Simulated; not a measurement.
# MnO2: parallel and opposed starts

A self-consistent run ends on one state, which hangs on the start. Several orders of MnO2 are therefore started and their energies compared.

Program: an electronic-structure code. Level of theory: PBEsol with U = 4 eV on Mn d; plane-wave spin-polarised DFT, collinear, PAW, self-consistent single point; PAW set soft_1. Results are calculated unless marked as measured.

This is a report of a sequence of runs, with most program output left out.

### Step 1. The starting structure

The structure is trigonal, space group P-3m1 (No. 164). Conventional cell: a = 2.857 Å, b = 2.857 Å, c = 4.601 Å, α = 90.00°, β = 90.00°, γ = 120.00°. Mn has 6 O at 1.90 Å nearest. Nearest to O lie 3 Mn at 1.90 Å. Farther neighbours and most contacts between anions are not listed.

### Step 2. Run 1 (ferro +)

A self-consistent run from these starting moments shows which magnetic state they lead to.

All moments start parallel, the simplest order.

File input.yaml:

```yaml
crystal:
  lattice:
    - [2.8565781804, 0.0, 0.0]
    - [-1.4282890902, 2.4738692722, 0.0]
    - [0.0, 0.0, 4.6013740589]
  atoms:
    - { symbol: Mn, position: [0.0, 0.0, 0.5], spin: 4.5 }
    - { symbol: O, position: [0.66666667, 0.33333333, 0.29370743] }
    - { symbol: O, position: [0.33333333, 0.66666667, 0.70629257] }
magnetization:
  spin_polarized: true
kpoints:
  mp_grid: { grid: [12, 12, 6] }
hamiltonian:
  xc: pbesol
  hubbard: { sites: [{ species: Mn, l: d, u_eff: 4.0 }] }
  pseudopotentials: { kind: paw, paw: { folder: soft_1 }, xc_functional: pbe }
scf:
  occupations: { method: fermi_dirac, width: 0.05 }
checkpoint:
  write: ground.run
  compress: false
  write_wavefunctions: false
  write_every: 100000
```

On the command line:

```
$ dft run input.yaml --threads 4 --pin off --max-ram 8192MiB --backend cpu --events-out ev --progress --plain --runs-dir out
```

The job ended after 3.4 s (4 threads of Arm Neoverse V2, shared host; peak memory 0.4 GiB).

Site moment by atom:

```
atom  site moment (μB)
 Mn1              2.76
  O2             -0.10
  O3             -0.10
```

The run ends ferromagnetic, with moments up to 2.76 μB.

### Step 3. Order 2, typed as antiferro q=(0,1/2,0) +−

Wavevectors q are in fractions of the reciprocal vectors of the first cell as typed.

Opposed moments come next; the k mesh has the same density, so that energies compare.

The shells start from the occupation matrices of the lowest run so far, in the hope that the orders share one orbital state.

This order needs a doubled cell of 6 atoms.

File input.yaml:

```yaml
crystal:
  lattice:
    - [2.8565781804, 0.0, 0.0]
    - [-2.8565781804, 4.9477385444, 0.0]
    - [0.0, 0.0, 4.6013740589]
  atoms:
    - { symbol: Mn, position: [0.0, 0.0, 0.5], spin: 4.5 }
    - { symbol: Mn, position: [0.0, 0.5, 0.5], spin: -4.5 }
    - { symbol: O, position: [0.66666667, 0.166666665, 0.29370743] }
    - { symbol: O, position: [0.66666667, 0.666666665, 0.29370743] }
    - { symbol: O, position: [0.33333333, 0.333333335, 0.70629257] }
    - { symbol: O, position: [0.33333333, 0.833333335, 0.70629257] }
magnetization:
  spin_polarized: true
kpoints:
  mp_grid: { grid: [12, 6, 6] }
hamiltonian:
  xc: pbesol
  hubbard:
    occupation_matrices:
      a0_more:
        matrix:
          - [0.9915, 0.0, 0.0, 0.0, 0.0]
          - [0.0, 0.739, 0.0, 0.0, -0.2145]
          - [0.0, 0.0, 0.739, -0.2145, 0.0]
          - [0.0, 0.0, -0.2145, 0.8116, 0.0]
          - [0.0, -0.2145, 0.0, 0.0, 0.8116]
      a0_less:
        matrix:
          - [0.0988, 0.0, 0.0, 0.0, 0.0]
          - [0.0, 0.217, 0.0, 0.0, 0.103]
          - [0.0, 0.0, 0.217, 0.103, 0.0]
          - [0.0, 0.0, 0.103, 0.201, 0.0]
          - [0.0, 0.103, 0.0, 0.0, 0.201]
    sites:
      - { site: 0, l: d, u_eff: 4.0, starting_ns: [{ spin: up, occupation_matrix: a0_more }, { spin: down, occupation_matrix: a0_less }] }
      - { site: 1, l: d, u_eff: 4.0, starting_ns: [{ spin: up, occupation_matrix: a0_less }, { spin: down, occupation_matrix: a0_more }] }
  pseudopotentials: { kind: paw, paw: { folder: soft_1 }, xc_functional: pbe }
scf:
  occupations: { method: fermi_dirac, width: 0.05 }
  lower_state_search: "off"
checkpoint:
  write: ground.run
  compress: false
  write_wavefunctions: false
  write_every: 100000
```

The job ended after 6.2 s (4 threads; peak memory 0.73 GiB; 24 s of CPU time).

Site moment by atom:

```csv
atom,site moment (μB)
Mn1,2.67
Mn2,-2.67
O3,-0.03
O4,0.03
O5,0.03
O6,-0.03
```

The run ends antiferromagnetic, with moments up to 2.67 μB, 19.4 meV an atom above the first run in free energy.

### Step 4. Order 3, typed as antiferro q=(0,1/2,1/2) +−

The density is converged from the given moments; the state reached depends on that start.

To compare like with like, the orbital state of the lowest run so far is carried over.

This order needs a doubled cell of 6 atoms.

This run holds the same structure in another cell (c 4.601 → 5.416 Å, α 90.0 → 58.2°, β 90.0 → 105.3°).

input.yaml, the sections that differ from step 3:

```yaml
crystal:
  lattice:
    - [2.8565781804, 0.0, 0.0]
    - [-2.8565781804, 4.9477385444, 0.0]
    - [-1.4282890902, 2.4738692722, 4.6013740589]
  atoms:
    - { symbol: Mn, position: [0.0, 0.75, 0.5], spin: 4.5 }
    - { symbol: Mn, position: [0.0, 0.25, 0.5], spin: -4.5 }
    - { symbol: O, position: [0.66666667, 0.01981295, 0.29370743] }
    - { symbol: O, position: [0.66666667, 0.51981295, 0.29370743] }
    - { symbol: O, position: [0.33333333, 0.98018705, 0.70629257] }
    - { symbol: O, position: [0.33333333, 0.48018705, 0.70629257] }
kpoints:
  mp_grid: { grid: [12, 6, 12] }
# magnetization, hamiltonian, scf, checkpoint: as in step 3
```

Run time: 11 s. Hardware: 4 threads; peak memory 1.1 GiB; 42 s of CPU time.

Site moment by atom:

```
atom  site moment (μB)
 Mn1              2.67
 Mn2             -2.67
  O3             -0.03
  O4              0.03
  O5              0.03
  O6             -0.03
```

The run ends antiferromagnetic, with moments up to 2.67 μB, 19.3 meV an atom above the first run in free energy.

### Step 5. Run 4 (antiferro q=(0,0,1/2) +−)

To compare like with like, the orbital state of the lowest run so far is carried over.

This order needs a doubled cell of 6 atoms.

This run holds the same structure in another cell (b 5.713 → 2.857 Å, c 5.416 → 9.203 Å, α 58.2 → 90.0°, β 105.3 → 90.0°).

input.yaml, the sections that differ from step 4:

```yaml
crystal:
  lattice:
    - [2.8565781804, 0.0, 0.0]
    - [-1.4282890902, 2.4738692722, 0.0]
    - [0.0, 0.0, 9.2027481178]
  atoms:
    - { symbol: Mn, position: [0.0, 0.0, 0.25], spin: 4.5 }
    - { symbol: Mn, position: [0.0, 0.0, 0.75], spin: -4.5 }
    - { symbol: O, position: [0.66666667, 0.33333333, 0.146853715] }
    - { symbol: O, position: [0.66666667, 0.33333333, 0.646853715] }
    - { symbol: O, position: [0.33333333, 0.66666667, 0.353146285] }
    - { symbol: O, position: [0.33333333, 0.66666667, 0.853146285] }
kpoints:
  mp_grid: { grid: [12, 12, 3] }
# magnetization, hamiltonian, scf, checkpoint: as in step 4
```

Run time: 3.6 s. Hardware: 4 threads; peak memory 0.49 GiB; 13 s of CPU time.

The run ends antiferromagnetic, with moments up to 2.76 μB, 0.365 meV an atom above the first run in free energy.

### Step 6. The states side by side

Lowest of the starts tried; no proof of the ground state. Ranking, by row:

```csv
typed order,final state,order kept,energy over the lowest (meV an atom),energy (meV a magnetic atom),largest moment (μB),net moment (μB a cell),atoms
ferro +,ferromagnetic,yes,0,0,2.763,3,3
"antiferro q=(0,0,1/2) +-",antiferromagnetic,yes,0.365,1.095,2.762,0,6
"antiferro q=(0,1/2,1/2) +-",antiferromagnetic,yes,19.33,57.99,2.671,0,6
"antiferro q=(0,1/2,0) +-",antiferromagnetic,yes,19.37,58.12,2.671,0,6
```

### Step 7. Against a Heisenberg model

Couplings from a run on the lowest state (constrained moments), the nearest shells, then any above a tenth of the largest J:

```csv
pair,distance (Å),mean J (meV),range within the shell (meV)
Mn–Mn,2.86,7.11,0
Mn–Mn,4.60,0.0218,0
Mn–Mn,4.95,0.122,0
Mn–Mn,5.42,0.0342,0
Mn–Mn,5.71,-0.645,0
Mn–Mn,6.76,0.0073,0.010
Mn–Mn,7.34,-0.00127,0
Mn–Mn,7.56,0.0153,0
```

With E = −Σ J e·e over ordered pairs, summed pair by pair out to 11.43 Å, the orders cost (meV a magnetic atom):

```
               typed order  self-consistent  from the couplings
                   ferro +              0.0                 0.0
  antiferro q=(0,0,1/2) +-              1.1                 1.1
antiferro q=(0,1/2,1/2) +-             58.0                58.4
  antiferro q=(0,1/2,0) +-             58.1                58.7
```

### Step 8. Outcome

| Quantity | Value |
| --- | --- |
| lowest state found | ferromagnetic (typed ferro +) |
| largest site moment in that state | 2.76 μB |
| net moment a cell in that state | 3 μB |
| next state | antiferromagnetic, 1.09 meV a magnetic atom higher |

Of the runs that finished, the ferromagnetic state from the start «ferro +» lies lowest, with moments up to 2.76 μB, 1.1 meV a magnetic atom below the next, an antiferromagnetic state. The two lowest states lie so close that the mesh, the functional or spin–orbit coupling could swap them. The moments on Mn change by no more than 4 % between the orders, so they keep their size. The couplings rank the orders as the self-consistent runs do; the largest miss is 0.536 meV, on an order at 58.1 meV.

What this leaves open: The k meshes of the cells are not all equivalent, which blurs small differences. Only 4 distinct collinear end states were compared; further patterns, canted and longer-period orders are not in the ranking. The cell is a computed entry of a database, at its computed volume; whether it is the phase that this substance takes at low temperature was not checked, so the results belong to this structure alone.

[Logs and program files are shortened in this print: banners, set-up blocks, solver, clock and traceback lines can be left out without a mark of their own.]

[Logs are printed without paths, hosts, clocks, repeated set-up lines and the standing remarks that a program may print on its own settings, such as how far it seeks lower states.]

[Hosts, paths, dates, database ids (printed as entryN), source tags and the programs' standing remarks are cut or masked in the printed files.]

[Where a cell is said to come from a database of computed structures, the database is the Materials Project.]
